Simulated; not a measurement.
# The interstitial Cu_i (void) in ZnO (P6_3mc) at charge 0, part 2 of 2

How does the lattice of ZnO (P6_3mc) respond to Cu_i (void) at charge 0, and which states lie at the filling edge? The model is a cell of 72 host atoms with 1 Cu put in.

Plane-wave PAW DFT, r2SCAN; relaxation and single points of a defect supercell.

So far: Starting point; Relaxing the atoms, r2SCAN.

### Step 3. Single point

Level of this step: plane-wave PAW DFT, r2SCAN; single point of a neutral defect supercell on the structure relaxed with r2SCAN; PAW set soft_1.

The relaxed structure is kept and the sampling changed to a 2×2×2 shifted mesh. This run also reports how far each state near the gap is spread, and the spin density at the nuclei.

The sampling is now a 2×2×2 shifted mesh.

File q0_M1.point/input.yaml:

```yaml
crystal:
  checkpoint: "../q0_M1.relax.run"
  host: checkpoint
basis:
  ecutwfc: 500
  xc_grid: 2
hamiltonian:
  xc: r2scan
  pseudopotentials: { kind: paw, paw: { folder: soft_1 } }
kpoints:
  mp_grid: { grid: [2, 2, 2], shift: [0.5, 0.5, 0.5] }
magnetization:
  spin_polarized: true
  initial_magnetization: 1
  spin_locking: { lock_magnetization: hard }
scf:
  occupations: { method: fermi_dirac, width: 0.01 }
  max_iter: 80
output:
  forces: true
  eigenvalues: true
  charged_corrections:
    epsilon: [5.3, 5.3, 5.34]
    static_epsilon: [10.07, 10.07, 10.93]
    defect_position: [0.666667, 0.666667, 0.095078]
  eigenstates: { localisation: true }
  populations: true
  efg: {}
  band_densities: [{ bands: [v1, v1] }, { bands: [c1, c1] }]
  write_density: true
  write_potential: true
  volumetric_format: npy
checkpoint:
  read: "../q0_M1.relax.run"
  write: "../q0_M1.point.run"
  compress: false
  write_wavefunctions: false
  write_every: 100000
```

On the command line:

```
$ dft run input.yaml --threads 4 --pin off --max-ram 15073MiB --backend cpu --events-out ev --progress --plain --runs-dir out
```

Numbers of over 12 decimals in the logs are rounded to 6 here.

What it wrote:

```text
[...]
crystal.checkpoint: the structure is that of <dir>, a `relax` run, at its step 5: its result, under r2scan at a charge of 0 e; 73 atoms read, 0 with a starting moment; crystal.structure_sha256 for this input is
[...]
Crystal: 73 atoms, lattice volume = 850.248 Å³
Basis set: ecut = 500 eV, 21561 PW (Γ), exchange–correlation on 144×144×160 points (8 copies of the dense FFT grid, shifted against one another)
Bands: 407, of which v1, the nominal top of the filled ones, is band 334 counted from 1 (333 counted from 0)
Symmetry: 1 space group operations
[...]
k-points: 4 of 8 (time reversal used)
[...]
Stability of the state it starts from, as read at its close in the collinear treatment: not read, because the mixer in use, unlike msr1, does not test its closes by its own steps (another_mixer); its run was given moments
Starting moments: Σ|m| = 1 μB on 73 of 73 sites; this step starts from the density that it was given
[...]
SCF iter  11: F=-146845.131462 eV  HF=-146845.131462 eV  |F-HF|=8.76e-9  |Δ(HF+E_count)|=   1.21e-8  Δρ=6.48e-7 (↑6.48e-7 ↓6.31e-7)  dr2=9.04e-9  dr2_τ=7.88e-11  dr2_m=2.92e-10  M=1.000 μB ∫|m|=1.025 μB  ethr=7.74e-12  ⟨swp⟩=7.0  Hψ=16680  notcnv=0
SCF 1 converged in 11 iterations: F = -146845.131462 eV  dr2 = 9.04e-9
[...]
this state was not tested for a lower state beside it, because the mixer in use, unlike msr1, does not test its closes by its own steps (another_mixer; see scf.mixing.algorithm and scf.lower_state_search)
SCF converged after 11 iterations
Magnetization: 1.0000 μB (334.0000 up, 333.0000 down)
Absolute magnetization: 1.0450 μB (∫|ρ↑−ρ↓|, with the PAW one-centre terms)
[...]
Per-site moments (μB) at R_I (Å): [(0.00167331, 0.809519), (0.00143524, 0.809062), (0.00947325, 0.811220), [... 70 left out ...]
Free energy (F): -146845.131462 eV
[...]
Internal energy: -146845.131462 eV  (E = F + TS)
E sigma→0 (E₀):  -146845.131462 eV
Fermi energy:    9.378408 (↑ 10.012202, ↓ 8.440919) eV
[...]
--- Forces (eV/Å), atoms counted from 1 ---
  atom   1  Zn    -0.01584838     0.00460272     0.00692907
  atom   2  Zn     0.01714394    -0.00965656     0.00864025
  [... 31 atoms left out ...]
  atom  34  Zn    -0.01667953    -0.02755172    -0.01537762
  [... 1 atom left out ...]
  atom  36  O      0.03489247     0.02454206    -0.01617209
  [... 2 atoms left out ...]
  atom  39  O      0.00191538     0.03860464     0.02318790
  [... 7 atoms left out ...]
  atom  47  O      0.01572523    -0.01376721     0.02488611
  [... 10 atoms left out ...]
  atom  58  Zn     0.02164297    -0.00780769    -0.01305946
  [... 1 atom left out ...]
  atom  60  O     -0.03080246     0.01269880    -0.02467813
  [... 5 atoms left out ...]
  atom  66  Zn     0.01756822     0.01961918    -0.00889579
  [... 1 atom left out ...]
  atom  68  O     -0.00577167    -0.06016184    -0.01909247
  [... 2 atoms left out ...]
  atom  71  O     -0.02388443    -0.01815910     0.00665876
  [... 1 atom left out ...]
  atom  73  Cu     0.02012491     0.01069652     0.01448948
  max |Σ_I F_I| component: 1.24e-2 eV/Å
--- PAW observables at the nuclei: V_zz in 10²¹ V/m², potentials from the cell's mean, atoms counted from 1 ---
  [... 66 lines on atoms farther from the defect left out ...]
  atom  34  Zn V_zz =    +4.935647   η = 0.8772   by run symmetry: allowed
            electrostatic potential = -3945.737871 V   contact ρ = 169868.507201 e/Å³   contact ρ_s (e/Å³): all electrons +0.908559, valence +0.911191
  [... 2 lines on atoms farther from the defect left out ...]
  atom  36  O  V_zz =    +3.681319   η = 0.0491   by run symmetry: allowed
[...]
atom  39  O  V_zz =    -0.633535   η = 0.8157   by run symmetry: allowed
[...]
atom  47  O  V_zz =    -0.649731   η = 0.5676   by run symmetry: allowed
[...]
atom  58  Zn V_zz =    +4.879713   η = 0.8659   by run symmetry: allowed
[...]
atom  60  O  V_zz =    +3.700205   η = 0.0579   by run symmetry: allowed
[...]
atom  66  Zn V_zz =    +4.875449   η = 0.8926   by run symmetry: allowed
[...]
atom  68  O  V_zz =    +3.622110   η = 0.0487   by run symmetry: allowed
[...]
atom  71  O  V_zz =    -0.650549   η = 0.7724   by run symmetry: allowed
[...]
atom  73  Cu V_zz =    +9.226730   η = 0.0182   by run symmetry: allowed
[...]
--- Band table (eV; the first three rows and the last of 8) ---
[...]
[... further k-points left out ...]
--- Löwdin populations: 73 sites ---
  site symbol       q [e]    m [muB]
     0     Zn     10.5274     0.0128
     1     Zn     10.5244     0.0115
  [... 31 atoms left out ...]
    33     Zn     10.5526     0.0184
  [... 1 atom left out ...]
    35      O      7.2738     0.0194
  [... 2 atoms left out ...]
    38      O      7.3033     0.0141
  [... 7 atoms left out ...]
    46      O      7.3029     0.0134
  [... 10 atoms left out ...]
    57     Zn     10.5533     0.0192
  [... 1 atom left out ...]
    59      O      7.2743     0.0183
  [... 5 atoms left out ...]
    65     Zn     10.5521     0.0183
  [... 1 atom left out ...]
    67      O      7.2747     0.0191
  [... 2 atoms left out ...]
    70      O      7.3032     0.0141
  [... 1 atom left out ...]
    72     Cu     18.4519     0.0533
  spilling = 0.009124 (of n_electrons = 667.000000)
--- Band densities, each state counted as filled ---
  window                                       electrons  max residual (eV)  cut levels
  bands: [v1, v1]                    1.000000 + 1.000000             2.8e-4           0
  bands: [c1, c1]                    1.000000 + 1.000000             3.1e-4           0
```

Elapsed: 8.4 min, on 4 threads of Arm Neoverse V2, shared host; peak memory 8.5 GiB.

Under r2SCAN at a 2×2×2 shifted mesh the largest force component on this structure is 0.06 eV/Å.

From eigenstates.tsv, first k-point; energies on the run's zero. The participation number counts the atoms that a state is spread over, of 73; bands count from 0.

```tsv
spin	band	energy (eV)	occupation	participation	largest share on	share
down	327	6.972	1.00	45.2	Cu73	0.08
down	328	7.008	1.00	5.9	Cu73	0.40
down	329	7.166	1.00	2.5	Cu73	0.63
down	330	7.197	1.00	2.6	Cu73	0.62
down	331	7.661	1.00	2.0	Cu73	0.69
down	332	7.730	1.00	2.3	Cu73	0.66
down	333	9.692	0.00	65.4	Cu73	0.04
down	334	10.472	0.00	51.5	Cu73	0.06
down	335	10.677	0.00	60.6	Zn57	0.03
down	336	10.875	0.00	65.2	O35	0.02
down	337	11.448	0.00	57.3	O8	0.03
up	328	6.979	1.00	10.1	Cu73	0.30
up	329	7.151	1.00	2.5	Cu73	0.63
up	330	7.181	1.00	2.6	Cu73	0.62
up	331	7.633	1.00	2.0	Cu73	0.69
up	332	7.701	1.00	2.3	Cu73	0.66
up	333	9.640	1.00	63.7	Cu73	0.04
up	334	10.416	0.00	51.1	Cu73	0.06
up	335	10.639	0.00	60.6	Zn57	0.03
up	336	10.833	0.00	64.6	Zn33	0.02
up	337	11.405	0.00	57.4	O8	0.03
up	338	11.574	0.00	58.7	O48	0.03
```

Löwdin populations of the atoms near the centre, and their excess over far atoms of the same element, which can also hold differences between inequivalent host sites (the log counts sites from 0):

```tsv
atom	distance from the centre (Å)	electrons	excess
Cu73	0.35	18.452	-
O36	2.16	7.274	-0.045
O60	2.16	7.274	-0.045
O68	2.16	7.275	-0.044
Zn34	2.23	10.553	0.025
Zn58	2.23	10.553	0.026
Zn66	2.24	10.552	0.025
O71	2.49	7.303	-0.016
```

The atoms' spheres hold 0.46 of the 1 μB, none over 0.02 μB.

Contact couplings A = (2/3) μ0 ge μB gN μN ρs / (2S h), for each element's most abundant magnetic isotope:

```tsv
atom	isotope	distance from the centre (Å)	contact spin density (e/Å³)	A (MHz)
Cu73	63Cu	0.35	2.07	363.0
O60	17O	2.16	0.762	-68.4
O36	17O	2.16	0.741	-66.6
O68	17O	2.16	0.735	-66.0
O47	17O	2.50	0.569	-51.1
O71	17O	2.49	0.561	-50.4
O39	17O	2.50	0.559	-50.3
Zn41	67Zn	2.64	1.06	44.0
Zn33	67Zn	2.64	1.02	42.5
Zn65	67Zn	2.64	1.02	42.2
```

Spin density in the ac plane at fractional y = 0.667, through the centre, with atoms of Cu within 0.45 Å of it.

Ten even steps from '_' (-0.03 × 1e-2 e/Å³) to '@' (2.46 × 1e-2 e/Å³), each cell a mean:
```
______________________________________________________
______________________________________________________
______________________________________________________
______________________________________________________
______________________________________________________
______________________________________________________
______________________________________________________
______________________________________________________
______________________________________________________
______________________________________________________
______________________________________________________
______________________________________________________
______________________________________________________
______________________________________________________
______________________________________________________
______________________________________________________
______________________________________________________
______________________________________________________
______________________________________________________
____________________________________..________________
______________________________....++@@::::..__________
____________________________..::..--**..::::__________
____________________________..::..____..::....________
______________________________............____________
```
Columns run along a (9.7 Å), rows up along c (10.4 Å). Atoms in or near the plane, at fractional coordinates: Cu at (0.67, 0.13).

Electrostatic potential energy in the ac plane at fractional y = 0.667, through the centre, with atoms of Cu within 0.45 Å of it. With pseudopotentials it is smooth inside the atoms' cores, unlike the true potential.

Ten even steps from '_' (-1 eV) to '@' (12 eV), each cell a mean:
```
@@@@##++::--##%%@@@@%%##==::==##%%@@@@%%%%**::--**%%@@
@@@@@@##**##%%@@@@@@@@%%##**##%%@@@@@@@@@@##****##@@@@
@@@@@@@@%%%%@@@@@@@@@@@@%%%%%%@@@@@@@@@@@@@@%%%%@@@@@@
@@@@@@%%%%%%%%@@@@@@@@@@%%%%%%@@@@@@@@@@@@%%%%%%%%@@@@
@@@@%%##++++##%%@@@@@@%%##****##%%@@@@@@%%##****##%%@@
@@%%##==__..**%%%%@@%%##++..::**%%@@@@%%##++..::**%%@@
@@@@%%++::--##%%@@@@@@%%++::--**%%@@@@@@%%++::--**%%@@
@@@@@@##**##%%@@@@@@@@@@##**##%%@@@@@@@@@@##**##%%@@@@
@@@@@@@@%%%%@@@@@@@@@@@@@@%%%%@@@@@@@@@@@@@@%%%%@@@@@@
@@@@@@%%%%%%@@@@@@@@@@@@%%%%%%%%@@@@@@@@@@%%%%%%%%@@@@
@@%%%%**++**##%%@@@@%%%%**++**##%%@@@@%%%%**++**##%%@@
@@%%##==__::**%%@@@@%%##==..::**%%@@@@%%##==..::**%%@@
@@@@##++::--##%%@@@@@@##++::==##%%@@@@@@%%++::==##%%@@
@@@@@@##**##%%@@@@@@@@%%##**##%%@@@@@@@@@@##**##%%@@@@
@@@@@@@@%%%%@@@@@@@@@@@@@@%%%%@@@@@@@@@@@@@@%%%%@@@@@@
@@@@@@%%%%%%%%@@@@@@@@%%%%%%%%%%@@@@@@@@@@%%%%%%%%@@@@
@@%%%%**++++##%%@@@@%%##**++**##%%@@@@@@%%##**++##%%%%
@@%%##==....**%%%%@@%%##++--++####%%%%%%##**==--**##%%
@@@@##++::--**%%@@@@@@%%**++****++--::==****++++##%%@@
@@@@@@##**##%%@@@@@@@@@@%%####++________::**####%%@@@@
@@@@@@@@%%%%@@@@@@@@@@@@@@%%##--__________**%%@@@@@@@@
@@@@@@%%%%%%%%@@@@@@@@@@@@%%##==________..**%%%%@@@@@@
@@%%%%**++**##%%@@@@@@%%##******--..__..==****####%%@@
@@%%##==__::**%%%%@@%%##==--==**####**####++--==**%%%%
```
Columns run along a (9.7 Å; values clipped at the 3rd and 97th percentile), rows up along c (10.4 Å). Atoms in or near the plane, at fractional coordinates: Cu at (0.67, 0.13).

Valence density in the ac plane at fractional y = 0.667, through the centre, with atoms of Cu within 0.45 Å of it. It is the smooth field of the valence electrons, not physical close to the nuclei.

Ten steps, logarithmic in the rise over the least value, from '_' (0 e/Å³) to '@' (47 e/Å³), each cell a mean:
```
______......____________......____________......______
______......____________......____________......______
______________________________________________________
______________________________________________________
______________________________________________________
________....______________....______________....______
______......____________......____________......______
______......____________......____________......______
______________________________________________________
______________________________________________________
______________________________________________________
______......____________......______________....______
______......____________......____________......______
______......____________......______________....______
______________________________________________________
______________________________________________________
______________________________________________________
________....______________....______________....______
______......____________......____......__......______
______......____________........::++**==........______
______________________________..==@@@@##::____________
______________________________..--##%%++::____________
________________________________..::--::______________
______......______________....______________....______
```
Columns run along a (9.7 Å), rows up along c (10.4 Å). Atoms in or near the plane, at fractional coordinates: Cu at (0.67, 0.13).

From the caveats of place-levels on the r2SCAN run of this state at a 2×2×2 shifted mesh, each cut to its opening words:

- charge 0 (1 μB): a band-filling correction moves a carrier to the host's band edge, which changes its energy by -0.742 eV
- charge 0 (1 μB): its displacements don't fall off away from the defect: farther atoms stand 0.021 Å off the host's places
- charge 0 (1 μB): its moments are held at its close (magnetization.spin_locking), by a field of 0.262 eV a Bohr magneton, and its energy and levels are of the state that this [...]
- charge 0 (1 μB): flagged: stability check not made

### Step 4. Outcome

* charge: 0
* total moment: 1.00 μB, locked in the input
* energy gained in the first finished relaxation of this state as set up: 2.32 eV, from the start as set up
* largest displacement from the places given at the start: 0.35 Å
* neighbours of Cu73: O 2.02, O 2.02, O 2.02, Zn 2.42, Zn 2.42, Zn 2.43, Zn 2.43, Zn 2.43, Zn 2.43 Å
* states at the filling edge: highest filled above lowest empty

At charge 0 the cell relaxes by 2.32 eV from its start (a figure that depends in part on that start) in its first finished relaxation; after the last one (r2SCAN) atoms stand up to 0.35 Å from the places given at the start. place-levels (r2SCAN) holds charge 0 at 1 μB, and puts (+1/0) at 1.26 eV (with band filling) above the valence top, with a gap of 1.23 eV. The energy fell by 2.318 eV from the randomly displaced start; against the sites as typed, Cu73 ends farthest off, by 0.35 Å, once the mean shift is taken out. Under r2SCAN at a 2×2×2 shifted mesh, the highest filled level lies above the lowest empty one, over k-points or spin channels, under a smearing of 0.01 eV. Under r2SCAN at a 2×2×2 shifted mesh, the place-levels run that reads this state adds a band-filling term of -0.74 eV, which it does where it finds carriers beyond a band edge of the host. Under r2SCAN the spin or a carrier reads as spread out; as far as it is, those hyperfine couplings shrink as the cell grows and aren't those of a centre alone. Keep in mind: r2SCAN makes the gap too small and tends to spread out bound carriers.

[Logs are printed without paths, hosts, clocks, repeated set-up lines and the standing remarks that a program may print on its own settings, such as how far it seeks lower states.]

[Hosts, paths, dates, database ids (printed as entryN), source tags and the programs' standing remarks are cut or masked in the printed files.]

[A defect's name tells the site on which it was built; relaxed atoms can leave that site.]

[For some hosts the program warned that the k-mesh of the response run may be too coarse for force constants and the static dielectric constant; such warnings are not shown here.]
